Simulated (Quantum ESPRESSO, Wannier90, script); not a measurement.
# TB2J couplings of CrBr2 against self-consistent energies, part 2 of 2

How well do couplings taken about one state of CrBr2 predict the energy of another order?

Quantum ESPRESSO, Wannier90 and TB2J; PBE, plane waves, collinear spins.

So far. Step 2 (Self-consistent run): The run ends ferromagnetic, in the typed pattern.

## 8. Order with parallel moments +

Level of this step: PBE plane-wave DFT, collinear spins, PseudoDojo norm-conserving scalar-relativistic potentials (Quantum ESPRESSO).

Each order is converged on its own, with no rigid moments, to test what the couplings predict.

The input, order.in:

```
&control
  calculation = 'scf', prefix = 'w', outdir = './tmp', pseudo_dir = './pseudo'
/
&system
  ibrav = 0, nat = 3, ntyp = 2
  ecutwfc = 80
  occupations = 'smearing', smearing = 'fd', degauss = 0.003675
  nspin = 2
  starting_magnetization(1) = 0.321
/
&electrons
  conv_thr = 1e-07, mixing_beta = 0.25, mixing_mode = 'local-TF', electron_maxstep = 100
/
CELL_PARAMETERS angstrom
 3.74466900 -1.83105500 0.00000000
 3.74466900 1.83105500 0.00000000
 -0.72684700 0.00000000 6.46594600
ATOMIC_SPECIES
 Cr 1.0 Cr.upf
 Br 1.0 Br.upf
ATOMIC_POSITIONS crystal
 Cr 0.00000000 0.00000000 0.00000000
 Br 0.64577400 0.64577400 0.23322800
 Br 0.35422600 0.35422600 0.76677200
K_POINTS automatic
 9 9 5 0 0 0
```

Launch:

```console
> OMP_NUM_THREADS=1 mpirun -n 4 pw.x -nk 4 -in order.in > order.out
```

Output:

```text
[excerpt: banner, timings and solver notes left out]
[banner, memory and clock lines left out]
     bravais-lattice index     =            0
     lattice parameter (alat)  =       7.8771  a.u.
     unit-cell volume          =     598.3751 (a.u.)^3
     number of atoms/cell      =            3
     number of atomic types    =            2
     number of electrons       =        28.00
[...]
xc contribution           =     -47.31974977 Ry
     ewald contribution        =    -114.90309980 Ry
     total magnetization       =     4.00 Bohr mag/cell
     absolute magnetization    =     4.22 Bohr mag/cell
     convergence has been achieved in  10 iterations
     XML data file, charge density, pseudopotentials, collected wavefunctions
                                        0.00s GPU  (    2345 calls)
                                        0.00s GPU  (    2345 calls)
[key lines of the parts left out:]
!    total energy              =    -241.09499152 Ry
the Fermi energy is     4.9364 ev
```

Run time: 2.2 min. Hardware: 4 MPI ranks of Arm Neoverse V1, shared host.

The typed signs were kept, and the largest moment is 3.53 μB.

## 9. Order antiferro q=(1/2,1/2,0) +−

The next order is run with the same settings on a mesh of roughly like spacing.

The input, order.in:

```
&control
  calculation = 'scf', prefix = 'w', outdir = './tmp', pseudo_dir = './pseudo'
/
&system
  ibrav = 0, nat = 6, ntyp = 3
  ecutwfc = 80
  occupations = 'smearing', smearing = 'fd', degauss = 0.003675
  nspin = 2
  starting_magnetization(1) = 0.321
  starting_magnetization(2) = -0.321
/
&electrons
  conv_thr = 1e-07, mixing_beta = 0.25, mixing_mode = 'local-TF', electron_maxstep = 100
/
CELL_PARAMETERS angstrom
 7.48933800 -3.66211000 0.00000000
 7.48933800 0.00000000 0.00000000
 -0.72684700 0.00000000 6.46594600
ATOMIC_SPECIES
 Cr1 1.0 Cr.upf
 Cr2 1.0 Cr.upf
 Br 1.0 Br.upf
ATOMIC_POSITIONS crystal
 Cr1 0.00000000 0.00000000 0.00000000
 Cr2 0.50000000 0.00000000 0.00000000
 Br 0.00000000 0.64577400 0.23322800
 Br 0.50000000 0.64577400 0.23322800
 Br 0.00000000 0.35422600 0.76677200
 Br 0.50000000 0.35422600 0.76677200
K_POINTS automatic
 9 9 5 0 0 0
```

Output:

```text
[excerpt: banner, timings and solver notes left out]
[banner, memory and clock lines left out]
     bravais-lattice index     =            0
     lattice parameter (alat)  =      15.7542  a.u.
     unit-cell volume          =    1196.7502 (a.u.)^3
     number of atoms/cell      =            6
     number of atomic types    =            3
     number of electrons       =        56.00
[...]
xc contribution           =     -94.62698918 Ry
     ewald contribution        =    -229.80619960 Ry
     total magnetization       =     0.00 Bohr mag/cell
     absolute magnetization    =     8.35 Bohr mag/cell
     convergence has been achieved in  11 iterations
     XML data file, charge density, pseudopotentials, collected wavefunctions
                                        0.00s GPU  (    2862 calls)
                                        0.00s GPU  (    2862 calls)
[key lines of the parts left out:]
!    total energy              =    -482.19239900 Ry
the Fermi energy is     4.8697 ev
```

It took 20 min on 4 MPI ranks; 79 min of CPU time.

The typed signs were kept, and the largest moment is 3.51 μB.

## 10. Order antiferro q=(0,1/2,0) +−

The next order is run with the same settings on a mesh of roughly like spacing.

This run holds the same structure in another cell (a 8.337 → 4.168 Å, b 7.489 → 8.337 Å, α 96.4 → 95.8°, γ 26.1 → 52.1°).

The input, order.in:

```
&control
  calculation = 'scf', prefix = 'w', outdir = './tmp', pseudo_dir = './pseudo'
/
&system
  ibrav = 0, nat = 6, ntyp = 3
  ecutwfc = 80
  occupations = 'smearing', smearing = 'fd', degauss = 0.003675
  nspin = 2
  starting_magnetization(1) = 0.321
  starting_magnetization(2) = -0.321
/
&electrons
  conv_thr = 1e-07, mixing_beta = 0.25, mixing_mode = 'local-TF', electron_maxstep = 100
/
CELL_PARAMETERS angstrom
 3.74466900 -1.83105500 0.00000000
 7.48933800 3.66211000 0.00000000
 -0.72684700 0.00000000 6.46594600
ATOMIC_SPECIES
 Cr1 1.0 Cr.upf
 Cr2 1.0 Cr.upf
 Br 1.0 Br.upf
ATOMIC_POSITIONS crystal
 Cr1 0.00000000 0.00000000 0.00000000
 Cr2 0.00000000 0.50000000 0.00000000
 Br 0.64577400 0.32288700 0.23322800
 Br 0.64577400 0.82288700 0.23322800
 Br 0.35422600 0.17711300 0.76677200
 Br 0.35422600 0.67711300 0.76677200
K_POINTS automatic
 9 5 5 0 0 0
```

Output:

```text
[excerpt: banner, timings and solver notes left out]
[banner, memory and clock lines left out]
     bravais-lattice index     =            0
     lattice parameter (alat)  =       7.8771  a.u.
     unit-cell volume          =    1196.7502 (a.u.)^3
     number of atoms/cell      =            6
     number of atomic types    =            3
     number of electrons       =        56.00
[...]
xc contribution           =     -94.62277565 Ry
     ewald contribution        =    -229.80619960 Ry
     total magnetization       =     0.00 Bohr mag/cell
     absolute magnetization    =     8.32 Bohr mag/cell
     convergence has been achieved in  11 iterations
     XML data file, charge density, pseudopotentials, collected wavefunctions
                                        0.00s GPU  (    2853 calls)
                                        0.00s GPU  (    2853 calls)
[key lines of the parts left out:]
!    total energy              =    -482.19318022 Ry
the Fermi energy is     4.8864 ev
```

Run time: 10 min. Hardware: 4 MPI ranks.

The typed signs were kept, and the largest moment is 3.50 μB.

## 11. The test

With E = −Σ J e·e over ordered pairs, the couplings give each order's energy by summing J times the product of the signs. Wavevectors q are fractions of the reciprocal vectors of the primitive cell. Both columns are counted from the first order, in meV a magnetic atom.

| order | largest moment (μB) | self-consistent | from the couplings |
| --- | --- | --- | --- |
| ferro + | 3.53 | 0.0 | 0.0 |
| antiferro q=(1/2,1/2,0) +− | 3.51 | -16.4 | -15.8 |
| antiferro q=(0,1/2,0) +− | 3.50 | -21.8 | -23.6 |

## 12. Results

```yaml
energy_of_antiferro_q_1_over_2_1_over_2_0_above_the_first_order: -16.4 meV self-consistent, -15.8 meV from the couplings
energy_of_antiferro_q_0_1_over_2_0_above_the_first_order: -21.8 meV self-consistent, -23.6 meV from the couplings
```

What this shows: For antiferro q=(1/2,1/2,0) +− the couplings predict -15.8 meV and the self-consistent runs give -16.4 meV, a ratio of 0.96. For antiferro q=(0,1/2,0) +− the couplings predict -23.6 meV and the self-consistent runs give -21.8 meV, a ratio of 1.09. Of the orders run, antiferro q=(0,1/2,0) +− lies lowest. The couplings were taken on one mesh alone. The couplings reach to 7.5 Å, describe small rotations about one state, and rest on the on-site splitting alone; TB2J also has known faults with misplaced Wannier centres. Other orders than these were not tried. The cell comes from a database of computed structures and need not be a phase that has been made.

[Logs and program files are shortened in this print: banners, set-up blocks, solver, clock and traceback lines can be left out without a mark of their own.]

[Logs are printed without paths, hosts, clocks, repeated set-up lines and the standing remarks that a program may print on its own settings, such as how far it seeks lower states.]

[Hosts, paths, dates, database ids (printed as entryN), source tags and the programs' standing remarks are cut or masked in the printed files.]

[Where a cell is said to come from a database of computed structures, the database is the Materials Project.]

[Lattice constants of own cells that a recipe calls measured were typed without a cited source.]

[This study's Quantum ESPRESSO runs used version 7.5.]
